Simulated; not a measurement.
# Direct or indirect: CaS (Fm-3m)

```
Ca S
1.0
     0.00000    2.84300    2.84300
     2.84300    0.00000    2.84300
     2.84300    2.84300    0.00000
Ca S
1 1
Direct
  0.00000 0.00000 0.00000
  0.50000 0.50000 0.50000
```

Method: PBE, independent particles, without spin-orbit coupling, line width 0.15 eV (Gaussian). The band structure gives a fundamental gap of 2.35 eV. The spectrum of vertical transitions near the edge:

```json
{"E (eV)": "1.86", "Im ε, E ∥ xyz": "0.00"}
{"E (eV)": "1.98", "Im ε, E ∥ xyz": "0.00"}
{"E (eV)": "2.10", "Im ε, E ∥ xyz": "0.00"}
{"E (eV)": "2.22", "Im ε, E ∥ xyz": "0.00"}
{"E (eV)": "2.34", "Im ε, E ∥ xyz": "0.00"}
{"E (eV)": "2.46", "Im ε, E ∥ xyz": "0.00"}
{"E (eV)": "2.58", "Im ε, E ∥ xyz": "0.00"}
{"E (eV)": "2.70", "Im ε, E ∥ xyz": "0.00"}
{"E (eV)": "2.82", "Im ε, E ∥ xyz": "0.00"}
{"E (eV)": "2.94", "Im ε, E ∥ xyz": "0.02"}
{"E (eV)": "3.06", "Im ε, E ∥ xyz": "0.21"}
{"E (eV)": "3.18", "Im ε, E ∥ xyz": "0.87"}
{"E (eV)": "3.30", "Im ε, E ∥ xyz": "1.81"}
{"E (eV)": "3.42", "Im ε, E ∥ xyz": "2.55"}
{"E (eV)": "3.54", "Im ε, E ∥ xyz": "3.05"}
{"E (eV)": "3.66", "Im ε, E ∥ xyz": "3.43"}
{"E (eV)": "3.78", "Im ε, E ∥ xyz": "3.76"}
{"E (eV)": "3.90", "Im ε, E ∥ xyz": "4.08"}
{"E (eV)": "4.02", "Im ε, E ∥ xyz": "4.47"}
{"E (eV)": "4.14", "Im ε, E ∥ xyz": "4.97"}
{"E (eV)": "4.26", "Im ε, E ∥ xyz": "5.40"}
{"E (eV)": "4.38", "Im ε, E ∥ xyz": "5.59"}
```

(1) Is the gap direct or indirect, and about where do vertical transitions set in?

## Answers

(1) Indirect, by the band path, whose least direct gap is 3.16 eV. The curves fit this: they stay near zero above 2.35 eV and rise only from about 3.2 eV, though a forbidden direct transition would look alike. Lines are broadened by 0.15 eV, which spreads the edge, and phonons, which would give weak absorption from the fundamental gap up, are left out.

What the underlying runs cost (PBE, CaS, 2 atoms, k-mesh 7×7×7, cutoff 420 eV), all on 4 threads of Arm Neoverse V2, shared host:

| run | dense mesh | wall time |
| --- | --- | --- |
| SCF and bands | – | 1.1 s |
| SCF and optical response | 12×12×12 | 5.2 s |

[Logs are printed without paths, hosts, clocks, repeated set-up lines and the standing remarks that a program may print on its own settings, such as how far it seeks lower states.]
